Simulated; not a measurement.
# Cost against accuracy in the optics of TaTeP (model structure)

How far do the settings move the optical read-outs of TaTeP (model structure)? The structure is a model built here, which may or may not match a known phase.

Program: an electronic-structure code. Level of theory: DFT, PBE, plane-wave PAW, default files, scalar-relativistic, independent-particle optical response without local fields. Results are calculated unless marked as measured.

## 1. The structure

The cell holds 6 atoms: 2 Ta, 2 Te and 2 P. Cell: a = 3.879 Å, b = 3.879 Å, c = 36.220 Å, α = 90.0°, β = 90.0°, γ = 90.0°. All N replaced by P in a single layer of TaTeN. Vacuum lies along c. The height across the vacuum is the one that the program set for its solve, not the one typed.

## 2. Relaxation

The structure was built or cut out here, so it is relaxed before any spectrum is computed.

This step: DFT, PBE, plane-wave PAW, default files, scalar-relativistic, relaxation.

input.yaml reads:

```yaml
crystal:
  lattice:
    - [3.87880403, 0.0, 0.0]
    - [0.0, 3.87880403, 0.0]
    - [0.0, 0.0, 21.72112395]
  atoms:
    - { symbol: Ta, position: [0.0, 0.0, 0.44567957] }
    - { symbol: Ta, position: [0.5, 0.5, 0.55432043] }
    - { symbol: Te, position: [0.5, 0.5, 0.35704672] }
    - { symbol: Te, position: [0.0, 0.0, 0.64295328] }
    - { symbol: P, position: [0.5, 0.0, 0.5] }
    - { symbol: P, position: [0.0, 0.5, 0.5] }
  periodic: [true, true, false]
kpoints:
  mp_grid: { grid: [7, 7, 1] }
scf:
  occupations: { method: fermi_dirac, width: 0.05 }
hamiltonian:
  xc: pbe
  pseudopotentials: { kind: paw }
output:
  forces: true
  stress: true
relax:
  f_tol: 0.02
  max_steps: 50
  cell: {}
```

Command:

```sh
dft run input.yaml --threads 4 --pin off --max-ram 8192MiB --backend cpu --events-out ev --progress --plain --runs-dir out
```

Numbers of over 12 decimals in the logs are rounded to 6 here.

The program printed:

```text
[...]
cell:  # Å, volume = 465.5033 Å³
    - [3.584962, 0, 0.0]
    - [0, 3.584962, 0.0]
    - [0.0, 0.0, 36.220424]
  atoms:
    - { symbol: Ta, position: [0, 0, 0.250440] }
    - { symbol: Ta, position: [0.500000, 0.500000, 0.349253] }
    - { symbol: Te, position: [0.500000, 0.500000, 0.208750] }
    - { symbol: Te, position: [0, 0, 0.390942] }
    - { symbol: P, position: [0.500000, 0, 0.299846] }
    - { symbol: P, position: [0, 0.500000, 0.299846] }
[key lines of the parts left out:]
SCF converged after 6 iterations
Free energy (F): -35337.956553 eV
Fermi energy:    -4.068785 eV
P = ½ c Tr σ = -0.0281 N/m
```

Elapsed: 45 s, on 4 threads of Arm Neoverse V1, shared host; peak memory 1 GiB; 2.8 min of CPU time.

With the open boundary the program solves in a cell lengthened to 36.2 Å along the normal; volumes below are of that cell.

Relaxation path:

| step | energy less that of the first step (eV) | largest force component (eV/Å) | volume (Å³) |
| --- | --- | --- | --- |
| 1 | 0.0000 | 8.9626 | 544.94 |
| 2 | -2.9300 | 4.9601 | 550.01 |
| 3 | -4.3790 | 2.1273 | 540.16 |
| 4 | -4.9448 | 1.0348 | 509.17 |
| 5 | -5.1706 | 0.6924 | 489.86 |
| 6 | -5.2781 | 0.3889 | 469.48 |
| 7 | -5.2941 | 0.0838 | 465.42 |
| 8 | -5.2949 | 0.0280 | 465.76 |
| 9 | -5.2950 | 0.0003 | 465.50 |
| 10* | -5.2926 | 0.0004 | 465.50 |

Relaxation steps marked * repeat the geometry before them on a plane-wave basis chosen anew for their cell, so energy and pressure can jump there.

Forces are held to the 16 operations that the run works with; a distortion that breaks them can't arise in this run.

| cell as run | before | after | change |
| --- | --- | --- | --- |
| a (Å) | 3.879 | 3.585 | -7.6 % |
| b (Å) | 3.879 | 3.585 | -7.6 % |

The atoms that moved most (Å, along periodic axes as changes of fractional coordinates times the final cell, across vacuum about the mean position):

| atom | dx | dy | dz | length |
| --- | --- | --- | --- | --- |
| Ta2 | 0.000 | 0.000 | 0.610 | 0.610 |
| Ta1 | 0.000 | 0.000 | -0.610 | 0.610 |
| Te4 | 0.000 | 0.000 | 0.194 | 0.194 |
| Te3 | 0.000 | 0.000 | -0.194 | 0.194 |

The relaxation ends with a largest force component of 3.8e-4 eV/Å.

## 3. Spectrum

With the density converged, the vertical transitions are summed over the zone.

This step: DFT, PBE, plane-wave PAW, default files, scalar-relativistic, independent-particle optical response without local fields.

input.yaml reads:

```yaml
crystal:
  lattice:
    - [3.5849624957, 0.0, 0.0]
    - [0.0, 3.5849624957, 0.0]
    - [0.0, 0.0, 21.6]
  atoms:
    - { symbol: Ta, position: [0.0, 0.0, 0.4171519998] }
    - { symbol: Ta, position: [0.5, 0.5, 0.5828480002] }
    - { symbol: Te, position: [0.5, 0.5, 0.3472436304] }
    - { symbol: Te, position: [0.0, 0.0, 0.6527563696] }
    - { symbol: P, position: [0.5, 0.0, 0.5] }
    - { symbol: P, position: [0.0, 0.5, 0.5] }
kpoints:
  mp_grid: { grid: [10, 10, 1] }
scf:
  occupations: { method: fermi_dirac, width: 0.1 }
hamiltonian:
  xc: pbe
  pseudopotentials: { kind: paw }
output:
  optics:
    e_range: [0, 12]
    de: 0.05
    sigma: 0.1
    drude_damping: 0.03
    nscf_kmesh: { grid: [14, 14, 1] }
    bands: { spectra_wanted_up_to: 12 }
```

The program printed:

```text
[...]
Crystal: 6 atoms, lattice volume = 277.602 Å³
Basis set: ecut = 420 eV, 5373 PW (Γ)
Bands: 41, of which v1, the nominal top of the filled ones, is band 34 counted from 1 (33 counted from 0)
[...]
k-points: 21 of 100
[...]
SCF 1 converged in 11 iterations: F = -35337.984293 eV  dr2 = 6.72e-13
[...]
SCF converged after 11 iterations
Free energy (F): -35337.984293 eV
[...]
Fermi energy:    3.913142 eV
[...]
(head of the table of spectra)
# intraband_term = drude
# n_periodic_directions = 2
# eps1_interband_at_0(xx yy zz xy xz yz) = 22.832771 22.832771 12.597975 0.000000 0.000000 -0.000000
# eps1_interband_at_0_completed(xx yy zz) = 22.870689 22.870689 12.634813
# k_sum = mesh_cells
# eps2_relative_error = 0.0074
# drude_weight_relative_error = 0.0046
# eps1_interband_at_0_relative_error = 0.0194
# f_sum_interband_n_eff(xx yy zz) = 44.900636 44.900636 47.256012
# f_sum_interband_n_eff_momentum_only(xx yy zz) = 36.100755 36.100755 38.361775
# fermi_ev = 3.922143
# fermi_mp_grid = 14 14 1
# fermi_mp_shift = 0 0 0
# occupation_method = fermi_dirac
# smearing_width_ev = 1e-1
# drude_damping_ev = 3e-2
# drude_plasma_energy_squared_ev2(xx yy zz xy xz yz) = 10.817141 10.817141 0.000000 0.000000 0.000000 0.000000
# drude_plasma_energy_ev(xx yy zz) = 3.288942 3.288942 0.000000
# f_sum_intraband_n_eff(xx yy zz) = 2.177814 2.177814 0.000000
# f_sum_n_eff(xx yy zz) = 47.078450 47.078450 47.256012 of n_electrons = 68.000000
```

It took 92 s on 4 threads; peak memory 1.9 GiB; 6 min of CPU time.

Numbers from this step:

| Quantity | Value |
| --- | --- |
| strongest absorbance peak | 4.984 eV |
| peak absorbance | 29.42 % |
| bands summed | 103 |
| spectra valid up to | 18.99 eV |
| program's estimate of the k-sum error in Im epsilon | 0.74 % |
| electrons in the f-sum | 47.08 |

The absorbance of the free sheet, E ∥ x or y has structure finer than the step of the table below, so its rows give means over 0.25 eV, whole bins alone (the curve runs from 0.3 to 12 eV). Peaks (eV: height): 0.850: 23.5, 1.750: 13.9, 5.000: 29.4.

The absorbance of the free sheet, E ∥ x or y by photon energy; means over each step:

| photon energy (eV) | absorbance of the free sheet, E ∥ x or y (%) |
| --- | --- |
| 0.50 | 5.91 |
| 0.75 | 17.2 |
| 1.00 | 15.5 |
| 1.25 | 9.82 |
| 1.50 | 10.9 |
| 1.75 | 13.3 |
| 2.00 | 9.83 |
| 2.25 | 9.19 |
| 2.50 | 11.6 |
| 2.75 | 12.6 |
| 3.00 | 16.8 |
| 3.25 | 18.5 |
| 3.50 | 18.1 |
| 3.75 | 19.8 |
| 4.00 | 20.9 |
| 4.25 | 23.3 |
| 4.50 | 27.0 |
| 4.75 | 27.2 |
| 5.00 | 28.9 |
| 5.25 | 27.6 |
| 5.50 | 26.2 |
| 5.75 | 26.8 |
| 6.00 | 25.0 |
| 6.25 | 22.3 |
| 6.50 | 23.9 |
| 6.75 | 22.2 |
| 7.00 | 21.5 |
| 7.25 | 20.6 |
| 7.50 | 19.4 |
| 7.75 | 15.7 |
| 8.00 | 14.5 |
| 8.25 | 14.0 |
| 8.50 | 14.6 |
| 8.75 | 13.1 |
| 9.00 | 11.7 |
| 9.25 | 10.6 |
| 9.50 | 10.1 |
| 9.75 | 9.77 |
| 10.00 | 10.1 |
| 10.25 | 9.37 |
| 10.50 | 9.67 |
| 10.75 | 9.63 |
| 11.00 | 7.75 |
| 11.25 | 6.93 |
| 11.50 | 6.69 |
| 11.75 | 6.92 |

## 4. Open boundary along the normal

Images of the sheet along the normal can still act on each other, so their distance or their coupling is changed.

Edit input.yaml of step 3 so:

```diff
@@ -12,2 +12,3 @@
     - { symbol: P, position: [0.0, 0.5, 0.5] }
+  periodic: [true, true, false]
 kpoints:
```

The program printed:

```text
[...]
Crystal: 6 atoms, lattice volume = 475.499 Å³
Basis set: ecut = 420 eV, 9255 PW (Γ)
Bands: 41, of which v1, the nominal top of the filled ones, is band 34 counted from 1 (33 counted from 0)
[...]
k-points: 21 of 100
[...]
SCF 1 converged in 11 iterations: F = -35337.984322 eV  dr2 = 4.31e-13
[...]
SCF converged after 11 iterations
Free energy (F): -35337.984322 eV
[...]
Fermi energy:    -4.093385 eV
[...]
(head of the table of spectra)
# intraband_term = drude
# n_periodic_directions = 2
[...]
# eps1_interband_at_0_completed(xx yy zz) = 13.768084 13.768084 7.792455
# k_sum = mesh_cells
# eps2_relative_error = 0.0074
# drude_weight_relative_error = 0.0046
# eps1_interband_at_0_relative_error = 0.0193
# f_sum_interband_n_eff(xx yy zz) = 46.587890 46.587890 48.908524
# f_sum_interband_n_eff_momentum_only(xx yy zz) = 36.620858 36.620858 38.839222
# fermi_ev = -4.084396
# fermi_mp_grid = 14 14 1
# fermi_mp_shift = 0 0 0
# occupation_method = fermi_dirac
# smearing_width_ev = 1e-1
# drude_damping_ev = 3e-2
[...]
# drude_plasma_energy_ev(xx yy zz) = 2.512999 2.512999 0.000000
# f_sum_intraband_n_eff(xx yy zz) = 2.177807 2.177807 0.000000
# f_sum_n_eff(xx yy zz) = 48.765697 48.765697 48.908524 of n_electrons = 68.000000
```

Elapsed: 3.1 min, on 4 threads; peak memory 2.6 GiB; 12 min of CPU time.

Read-outs, printed or worked out from the files:

```
peak absorbance        : 29.54 %
bands summed           : 129
spectra valid up to    : 20.87 eV
electrons in the f-sum : 48.77
```

The absorbance of the free sheet has structure finer than the step of the table below, so its rows give means over 0.25 eV, whole bins alone (the curve runs from 0.3 to 12 eV). Peaks (eV: height): base run 0.850: 23.5, 1.750: 13.9, 5.000: 29.4; open boundary along the normal 0.850: 23.5, 1.750: 13.9, 5.000: 29.5.

The runs together. Table of absorbance of the free sheet by photon energy; means over each step:

| photon energy (eV) | base run (%) | open boundary along the normal (%) |
| --- | --- | --- |
| 0.50 | 5.91 | 5.91 |
| 0.75 | 17.2 | 17.2 |
| 1.00 | 15.5 | 15.5 |
| 1.25 | 9.82 | 9.82 |
| 1.50 | 10.9 | 10.9 |
| 1.75 | 13.3 | 13.3 |
| 2.00 | 9.83 | 9.83 |
| 2.25 | 9.19 | 9.19 |
| 2.50 | 11.6 | 11.6 |
| 2.75 | 12.6 | 12.6 |
| 3.00 | 16.8 | 16.8 |
| 3.25 | 18.5 | 18.5 |
| 3.50 | 18.1 | 18.1 |
| 3.75 | 19.8 | 19.8 |
| 4.00 | 20.9 | 20.9 |
| 4.25 | 23.3 | 23.3 |
| 4.50 | 27.0 | 27.0 |
| 4.75 | 27.2 | 27.2 |
| 5.00 | 28.9 | 29.0 |
| 5.25 | 27.6 | 27.4 |
| 5.50 | 26.2 | 26.0 |
| 5.75 | 26.8 | 26.9 |
| 6.00 | 25.0 | 25.2 |
| 6.25 | 22.3 | 22.6 |
| 6.50 | 23.9 | 23.4 |
| 6.75 | 22.2 | 22.0 |
| 7.00 | 21.5 | 21.8 |
| 7.25 | 20.6 | 20.8 |
| 7.50 | 19.4 | 19.2 |
| 7.75 | 15.7 | 15.4 |
| 8.00 | 14.5 | 14.5 |
| 8.25 | 14.0 | 14.0 |
| 8.50 | 14.6 | 14.8 |
| 8.75 | 13.1 | 13.4 |
| 9.00 | 11.7 | 11.8 |
| 9.25 | 10.6 | 10.4 |
| 9.50 | 10.1 | 10.0 |
| 9.75 | 9.77 | 9.64 |
| 10.00 | 10.1 | 9.88 |
| 10.25 | 9.37 | 9.49 |
| 10.50 | 9.67 | 9.97 |
| 10.75 | 9.63 | 9.40 |
| 11.00 | 7.75 | 7.80 |
| 11.25 | 6.93 | 7.02 |
| 11.50 | 6.69 | 6.79 |
| 11.75 | 6.92 | 6.91 |

The strongest peak stays at 4.98 eV, at 2.0 times the base run's time.

## 5. Outcome

```json
{
 "strongest absorbance peak": "4.98 eV",
 "peak absorbance": "29.4 %"
}
```

In words: In the base run the highest peak of the absorbance, the carriers’ rise at the lowest energies apart, is 29.4 % of normally incident light, at 4.98 eV (E ∥ x, up to 12 eV). The carriers' damping of 0.03 eV is typed, not computed; it shapes the response at the lowest energies. Spin-orbit coupling is left out although heavy atoms are present. In the base run the cell is 21.6 Å high, and the in-plane polarisability is (ε − 1) times that height over 4π; a run in another cell uses its own height. The Fermi-Dirac width of 0.1 eV acts as an electron temperature of 1200 K in the carriers' term. Besides steps told in other documents, this task had 1 run with a known fault of program or setting; those not told in a step above aren't shown.

[Logs are printed without paths, hosts, clocks, repeated set-up lines and the standing remarks that a program may print on its own settings, such as how far it seeks lower states.]

[Hosts, paths, dates, database ids (printed as entryN), source tags and the programs' standing remarks are cut or masked in the printed files.]
